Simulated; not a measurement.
# Rb2LiAlF6 (Fm-3m): N_F, q = 0, part 2 of 2

How does the lattice of Rb2LiAlF6 (Fm-3m) respond to N_F at charge 0, and which states lie at the filling edge? The model is a cell of 40 host atoms with 1 F taken out and 1 N put in.

Plane-wave PAW DFT, PBEsol; relaxation and single points of a defect supercell.

So far: Set-up; Relaxation, PBEsol.

## Step 3: Single point

Level of this step: plane-wave PAW DFT, PBEsol; single point of a neutral defect supercell on the structure relaxed with PBEsol; PAW set soft_1.

This run also reports how far each state near the gap is spread, and the spin density at the nuclei.

File q0_M2.point/input.yaml:

```yaml
crystal:
  checkpoint: "../q0_M2.relax.run"
  host: checkpoint
basis:
  ecutwfc: 420
  xc_grid: 2
hamiltonian:
  xc: pbesol
  pseudopotentials: { kind: paw, paw: { folder: soft_1 }, xc_functional: pbe }
kpoints:
  mp_grid: { grid: [1, 1, 1], shift: [0.25, 0.25, 0.25] }
magnetization:
  spin_polarized: true
  initial_magnetization: 2
  spin_locking: { lock_magnetization: hard }
scf:
  occupations: { method: fermi_dirac, width: 0.01 }
  max_iter: 80
output:
  forces: true
  eigenvalues: true
  charged_corrections:
    epsilon: 2.22
    static_epsilon: 10.83
    defect_position: [0.772082, 0.5, 0.5]
  eigenstates: { localisation: true }
  populations: true
  efg: {}
  band_densities: [{ bands: [v1, v1] }, { bands: [c1, c1] }]
  write_density: true
  write_potential: true
  volumetric_format: npy
checkpoint:
  read: "../q0_M2.relax.run"
  write: "../q0_M2.point.run"
  compress: false
  write_wavefunctions: false
  write_every: 100000
```

Command:

```console
dft run input.yaml --threads 4 --pin off --max-ram 15073MiB --backend cpu --events-out ev --progress --plain --runs-dir out
```

Numbers of over 12 decimals in the logs are rounded to 6 here.

The log of the run:

```text
[...]
crystal.checkpoint: the structure is that of <dir>, a `relax` run, at its step 10: its result, under pbesol at a charge of 0 e; 40 atoms read, 0 with a starting moment; crystal.structure_sha256 for this input is
Rb: output.efg is read without spin–orbit coupling, which moves field gradients at and beside such atoms by some per cent and up to a factor of two; PAW files take it under magnetization.noncollinear and magnetization.spin_orbit
[...]
Crystal: 40 atoms, lattice volume = 525.117 Å³
Basis set: ecut = 420 eV, 10251 PW (Γ), exchange–correlation on 108×108×108 points (8 copies of the dense FFT grid, shifted against one another)
Bands: 172, of which v1, the nominal top of the filled ones, is band 131 counted from 1 (130 counted from 0)
Symmetry: 1 space group operations
[...]
k-points: 1
[...]
Stability of the state it starts from, as read at its close in the collinear treatment: not read negative (Ritz values of 1 − χ₀K, real part plus size of imaginary part, from 1.0 to 1.4, by its mixing steps under no symmetry); [...]
Starting moments: Σ|m| = 2 μB on 40 of 40 sites; this step starts from the density that it was given
[...]
iter 1 solved again at ethr=9.77e-12 eV; its pass at ethr=3.10e-3 eV (dr2=2.56e-8 eV) is discarded
[...]
SCF iter   2: F=-47490.268537 eV  HF=-47490.268537 eV  |F-HF|=1.49e-8  |Δ(HF+E_count)|=   8.47e-9  Δρ=9.34e-7 (↑8.41e-7 ↓9.34e-7)  dr2=1.22e-8  dr2_m=2.40e-10  M=2.000 μB ∫|m|=2.048 μB  ethr=9.77e-12  ⟨swp⟩=7.0  Hψ=1603  notcnv=0
SCF 1 converged in 2 iterations: F = -47490.268537 eV  dr2 = 1.22e-8
[...]
SCF converged after 2 iterations
Magnetization: 2.0000 μB (132.0000 up, 130.0000 down)
Absolute magnetization: 2.0489 μB (∫|ρ↑−ρ↓|, with the PAW one-centre terms)
[...]
Per-site moments (μB) at R_I (Å): [(0.000122363, 1.170742), (0.00012527, 1.170404), (0.012554, 1.167278), [... 37 left out ...]
Free energy (F): -47490.268537 eV
[...]
Internal energy: -47490.268537 eV  (E = F + TS)
E sigma→0 (E₀):  -47490.268537 eV
Fermi energy:    5.452922 (↑ 7.244746, ↓ 5.452922) eV
[...]
--- Forces (eV/Å), atoms counted from 1 ---
  atom   1  Rb    -0.00027239    -0.00052774     0.00684078
  atom   2  Rb     0.00069286     0.00837862    -0.00138628
  atom   3  Rb     0.00116367     0.00056833     0.00160316
  [... 3 atoms left out ...]
  atom   7  Rb    -0.00104250    -0.00595376    -0.00262893
  atom   8  Rb    -0.00037676    -0.00122208    -0.00536813
  [... 3 atoms left out ...]
  atom  12  Li     0.00066274    -0.00050942    -0.00109912
  [... 1 atom left out ...]
  atom  14  Al    -0.00280487    -0.00075293     0.00014636
  [... 7 atoms left out ...]
  atom  22  F     -0.00103435     0.00006017    -0.00193567
  [... 5 atoms left out ...]
  atom  28  N      0.00049609     0.00020730     0.00189105
  [... 1 atom left out ...]
  atom  30  F     -0.00045376    -0.00087914     0.00061149
  [... 2 atoms left out ...]
  atom  33  F      0.00059722     0.00292979     0.00097845
  [... 4 atoms left out ...]
  atom  38  F      0.00094186     0.00041832     0.00162259
  [... 2 atoms left out ...]
  max |Σ_I F_I| component: 8.50e-5 eV/Å
--- PAW observables at the nuclei: V_zz in 10²¹ V/m², potentials from the cell's mean, atoms counted from 1 ---
  [... 4 lines on atoms farther from the defect left out ...]
  atom   3  Rb V_zz =    +1.420980   η = 0.0751   by run symmetry: allowed
            electrostatic potential = -5306.900376 V   contact ρ = 372727.928632 e/Å³   contact ρ_s (e/Å³): all electrons +0.451442, valence +0.451140
  [... 6 lines on atoms farther from the defect left out ...]
  atom   7  Rb V_zz =    +1.316076   η = 0.3492   by run symmetry: allowed
[...]
atom   8  Rb V_zz =    +1.356621   η = 0.3137   by run symmetry: allowed
[...]
atom  12  Li V_zz =    -0.155685   η = 0.0046   by run symmetry: allowed
[...]
atom  14  Al V_zz =    -1.867351   η = 0.0055   by run symmetry: allowed
[...]
atom  22  F  V_zz =    +7.186314   η = 0.0945   by run symmetry: allowed
[...]
atom  28  N  V_zz =   -13.015784   η = 0.0075   by run symmetry: allowed
[...]
atom  30  F  V_zz =    +7.162986   η = 0.0955   by run symmetry: allowed
[...]
atom  33  F  V_zz =    +7.158078   η = 0.1067   by run symmetry: allowed
[...]
atom  38  F  V_zz =    +7.132880   η = 0.1076   by run symmetry: allowed
[...]
--- Band table (eV) ---
[...]
--- Löwdin populations: 40 sites ---
  site symbol       q [e]    m [muB]
     0     Rb      8.0722    -0.0001
     1     Rb      8.0722    -0.0001
     2     Rb      8.0744     0.0096
  [... 3 atoms left out ...]
     6     Rb      8.0743     0.0097
     7     Rb      8.0743     0.0096
  [... 3 atoms left out ...]
    11     Li      2.2291    -0.0073
  [... 1 atom left out ...]
    13     Al      1.7942    -0.0160
  [... 7 atoms left out ...]
    21      F      7.5992     0.0142
  [... 5 atoms left out ...]
    27      N      5.5086     1.9027
  [... 1 atom left out ...]
    29      F      7.5988     0.0145
  [... 2 atoms left out ...]
    32      F      7.5986     0.0152
  [... 4 atoms left out ...]
    37      F      7.5982     0.0155
  [... 2 atoms left out ...]
  spilling = 0.005054 (of n_electrons = 262.000000)
--- Band densities, each state counted as filled ---
  window                                       electrons  max residual (eV)  cut levels
  bands: [v1, v1]                    1.000000 + 1.000000             4.5e-5           0
  bands: [c1, c1]                    1.000000 + 1.000000             4.5e-5           0
```

Run time: 14 s. Hardware: 4 threads of Arm Neoverse V1, shared host; peak memory 1.2 GiB; 50 s of CPU time.

From eigenstates.tsv, first k-point; energies on the run's zero. The participation number counts the atoms that a state is spread over, of 40; bands count from 0.

```tsv
spin	band	energy (eV)	occupation	participation	largest share on	share
down	124	2.331	1.00	15.2	F20	0.11
down	125	2.346	1.00	16.1	F27	0.11
down	126	2.353	1.00	19.4	F19	0.08
down	127	2.367	1.00	15.9	F34	0.10
down	128	2.394	1.00	9.0	F23	0.12
down	129	4.537	1.00	2.0	N28	0.69
down	130	6.369	0.00	1.5	N28	0.81
down	131	6.391	0.00	1.5	N28	0.82
down	132	10.861	0.00	39.1	Li11	0.03
down	133	12.228	0.00	35.0	F27	0.05
down	134	12.240	0.00	33.6	Al16	0.05
up	126	2.348	1.00	18.9	F34	0.08
up	127	2.361	1.00	18.1	F34	0.09
up	128	2.392	1.00	9.0	F23	0.12
up	129	3.461	1.00	1.6	N28	0.79
up	130	3.488	1.00	1.6	N28	0.78
up	131	3.665	1.00	2.2	N28	0.67
up	132	10.825	0.00	39.3	Li11	0.03
up	133	12.196	0.00	34.6	F27	0.05
up	134	12.206	0.00	34.0	Al16	0.04
up	135	12.283	0.00	34.5	F17	0.04
up	136	12.655	0.00	34.9	Li11	0.05
```

Under PBEsol at one point at (¼, ¼, ¼), the highest filled state is spin down, spread over 2 of 40 atoms, and the lowest empty one, 1.83 eV above it, is spin down, spread over 2 of 40 atoms.

Valence electrons by atom (Löwdin), nearest atoms first, with the excess over far atoms of the same element, which can also hold differences between inequivalent host sites (the log counts sites from 0):

```tsv
atom	distance from the centre (Å)	electrons	excess
N28	0.09	5.509	-
Al14	1.88	1.794	0.088
Li12	2.22	2.229	0.027
F33	2.63	7.599	-0.005
F38	2.63	7.598	-0.005
F22	2.63	7.599	-0.004
F30	2.63	7.599	-0.005
Rb7	2.88	8.074	0.002
```

The largest moments in the atoms' spheres: N28 1.32, F38 0.02, F33 0.02, F30 0.02, F22 0.02, Rb7 0.01 μB.

Isotropic hyperfine couplings from the contact spin densities (Fermi contact term with core polarisation, no dipolar part), the largest:

```tsv
atom	isotope	distance from the centre (Å)	contact spin density (e/Å³)	A (MHz)
Al14	27Al	1.88	-0.386	-33.4
Rb3	85Rb	2.88	0.451	14.5
Rb4	85Rb	2.89	0.451	14.5
F30	19F	2.63	0.0442	13.8
F38	19F	2.63	0.0435	13.6
F22	19F	2.63	0.0434	13.5
F33	19F	2.63	0.0428	13.3
Rb7	85Rb	2.88	0.399	12.8
Rb8	85Rb	2.89	0.395	12.7
N28	14N	0.09	0.324	7.8
```

Spin density in the ac plane at fractional y = 0.500, through the centre, with atoms of Li and Al and F and N within 0.45 Å of it.

Values in e/Å³, 12 rows by 16 columns, each cell a mean:
```
0.0 0.0 0.0 0.0 0.0 0.0 0.0 0.0 0.0 0.0 0.0 0.0 0.0 0.0 0.0 0.0
0.0 0.0 0.0 0.0 0.0 0.0 0.0 0.0 0.0 0.0 0.0 0.0 0.0 0.0 0.0 0.0
0.0 0.0 0.0 0.0 0.0 0.0 0.0 0.0 0.0 0.0 0.0 0.0 0.0 0.0 0.0 0.0
0.0 0.0 0.0 0.0 0.0 0.0 0.0 0.0 0.0 0.0 0.0 0.0 0.0 0.0 0.0 0.0
0.0 0.0 0.0 0.0 0.0 0.0 0.0 0.0 0.0 0.0 0.0 0.1 0.2 0.1 0.0 0.0
0.0 0.0 0.0 0.0 0.0 0.0 0.0 0.0 0.0 0.0 0.0 0.3 1.1 0.2 0.0 0.0
0.0 0.0 0.0 0.0 0.0 0.0 0.0 0.0 0.0 0.0 0.0 0.3 0.9 0.2 0.0 0.0
0.0 0.0 0.0 0.0 0.0 0.0 0.0 0.0 0.0 0.0 0.0 0.1 0.1 0.1 0.0 0.0
0.0 0.0 0.0 0.0 0.0 0.0 0.0 0.0 0.0 0.0 0.0 0.0 0.0 0.0 0.0 0.0
0.0 0.0 0.0 0.0 0.0 0.0 0.0 0.0 0.0 0.0 0.0 0.0 0.0 0.0 0.0 0.0
0.0 0.0 0.0 0.0 0.0 0.0 0.0 0.0 0.0 0.0 0.0 0.0 0.0 0.0 0.0 0.0
0.0 0.0 0.0 0.0 0.0 0.0 0.0 0.0 0.0 0.0 0.0 0.0 0.0 0.0 0.0 0.0
```
Columns run along a (8.1 Å), rows up along c (8.1 Å). Atoms in or near the plane, at fractional coordinates: Li at (0.01, 0.00), Li at (0.50, 0.50), Al at (0.01, 0.50), Al at (0.50, 0.00), F at (0.23, 0.50), F at (0.73, 0.00), F at (0.00, 0.73), F at (0.50, 0.23), F at (0.27, 0.00), N at (0.76, 0.50), F at (0.00, 0.27), F at (0.50, 0.77).

Valence density in the ac plane at fractional y = 0.500, through the centre, with atoms of Li and Al and F and N within 0.45 Å of it. It is the smooth field of the valence electrons, not physical close to the nuclei.

Ten steps, logarithmic in the rise over the least value, from '0' (0 e/Å³) to '9' (12 e/Å³), each cell a mean:
```
85114897521001368863015
31012565321211245541001
11001222123442122210001
32100000135764100000013
75310000147995200000136
98410000147985200000258
97410000025663100000258
75310000012321000000136
33212221000100012221123
11235653101320124553221
01247985205762246775320
00258985216872246775420
11246874103541135664321
22123432000000123332222
54211110001111001111134
87410000024542100000247
98410000136875200000258
87410000148996200000247
54200000137885200000124
21000111124553111100001
10002343212322234421000
63013686421111357752003
86225898521001479963126
```
Columns run along a (8.1 Å), rows up along c (8.1 Å). Atoms in or near the plane, at fractional coordinates: Li at (0.01, 0.00), Li at (0.50, 0.50), Al at (0.01, 0.50), Al at (0.50, 0.00), F at (0.23, 0.50), F at (0.73, 0.00), F at (0.00, 0.73), F at (0.50, 0.23), F at (0.27, 0.00), N at (0.76, 0.50), F at (0.00, 0.27), F at (0.50, 0.77).

Electrostatic potential energy in the ac plane at fractional y = 0.500, through the centre, with atoms of Li and Al and F and N within 0.45 Å of it. With pseudopotentials it is smooth inside the atoms' cores, unlike the true potential.

Ten even steps from '0' (-39 eV) to '9' (10 eV), each cell a mean:
```
24798202767986740159974
67899757876666886699987
89999999987678999999999
99999999996348999999999
36999999982005999999995
02899999982016999999961
02899999997459999999971
36999999999999999999985
77899999999999999999987
65787569997678997458866
97672017984237983005768
98661016984126982005768
76684248986458995227866
66899899998889999889986
57999999999999999999997
13899999998789999999972
02799999994127999999960
13899999982005999999972
78999999993017999999998
99999999997568999999999
88999989986667898899998
45899424866776862279985
03797101667996730039973
```
Columns run along a (8.1 Å; values clipped at the 3rd and 97th percentile), rows up along c (8.1 Å). Atoms in or near the plane, at fractional coordinates: Li at (0.01, 0.00), Li at (0.50, 0.50), Al at (0.01, 0.50), Al at (0.50, 0.00), F at (0.23, 0.50), F at (0.73, 0.00), F at (0.00, 0.73), F at (0.50, 0.23), F at (0.27, 0.00), N at (0.76, 0.50), F at (0.00, 0.27), F at (0.50, 0.77).

## Step 4: A series in cutoff

File q0_M2.s0/input.yaml:

```yaml
crystal:
  checkpoint: "../q0_M2.relax.run"
  host: checkpoint
basis:
  ecutwfc: 250
  xc_grid: 2
hamiltonian:
  xc: pbesol
  pseudopotentials: { kind: paw, paw: { folder: soft_1 }, xc_functional: pbe }
kpoints:
  mp_grid: { grid: [1, 1, 1], shift: [0.25, 0.25, 0.25] }
magnetization:
  spin_polarized: true
  initial_magnetization: 2
  spin_locking: { lock_magnetization: hard }
scf:
  occupations: { method: fermi_dirac, width: 0.01 }
  max_iter: 80
output:
  forces: true
  eigenvalues: true
  charged_corrections:
    epsilon: 2.22
    static_epsilon: 10.83
    defect_position: [0.772082, 0.5, 0.5]
checkpoint:
  write: "../q0_M2.s0.run"
  compress: false
  write_wavefunctions: false
  write_every: 100000
```

Single points on the same structure, on Arm Neoverse V1, shared host:

```tsv
setting	threads	energy less the last (eV)	largest force (eV/Å)	SCF cycles	time	peak memory (GiB)
250	4	47.6526	0.242	12	9.5 s	0.74
300	4	10.0226	0.112	12	11 s	0.86
350	4	1.8458	0.035	12	14 s	0.98
460	4	0.0396	0.008	12	19 s	1.3
700	4	0.0117	0.008	13	34 s	2.2
800	4	0.0000	0.008	12	42 s	2.6
```

From the caveats of place-levels on the PBEsol run of this state at one point at (¼, ¼, ¼), each cut to its opening words:

- charge 0 (2 μB): its displacements don't fall off away from the defect: farther atoms stand 0.021 Å off the host's places
- charge 0 (2 μB): flagged: stability check not made

## Step 5: Results

| Item | Value |
| --- | --- |
| charge | 0 |
| total moment | 2.00 μB, locked in the input |
| energy gained in the first finished relaxation of this state as set up | 0.57 eV, from the randomly displaced start |
| largest displacement from the ideal sites | 0.09 Å |
| neighbours of N28 | Al 1.97, Li 2.13, F 2.69, F 2.69, F 2.70, F 2.70 Å |
| move of N28 off its site | 0.09 Å |
| highest filled state at the first k-point | spin down, spread over 2 of 40 atoms |
| lowest empty state at the first k-point | 1.83 eV above it, spin down, spread over 2 of 40 atoms |
| largest moment in an atom's sphere | 1.32 μB on N28 |
| largest contact hyperfine coupling | -33 MHz (27Al, Al14) |

**Reading.** At charge 0 the cell relaxes by 0.57 eV from its start (a figure that depends in part on that start) in its first finished relaxation; after the last one (PBEsol) atoms stand up to 0.09 Å from the ideal sites; at the first k-point the highest filled state is spread over 2 of 40 atoms and the lowest empty one lies 1.83 eV above it. place-levels (PBEsol) holds charge 0 at 2 μB (lowest) and 0 μB (1.41 eV over the lowest), and puts (0/−1) at 4.49 eV above the valence top, with a gap of 7.52 eV. The energy fell by 0.573 eV from the randomly displaced start; against the sites as typed, N28 ends farthest off, by 0.09 Å, once the mean shift is taken out. Limits: one k-point off the zone centre stands for the whole zone; the images are only 8.1 Å apart; PBEsol makes the gap too small and tends to spread out bound carriers.

[Logs are printed without paths, hosts, clocks, repeated set-up lines and the standing remarks that a program may print on its own settings, such as how far it seeks lower states.]

[Hosts, paths, dates, database ids (printed as entryN), source tags and the programs' standing remarks are cut or masked in the printed files.]

[A defect's name tells the site on which it was built; relaxed atoms can leave that site.]

[For some hosts the program warned that the k-mesh of the response run may be too coarse for force constants and the static dielectric constant; such warnings are not shown here.]
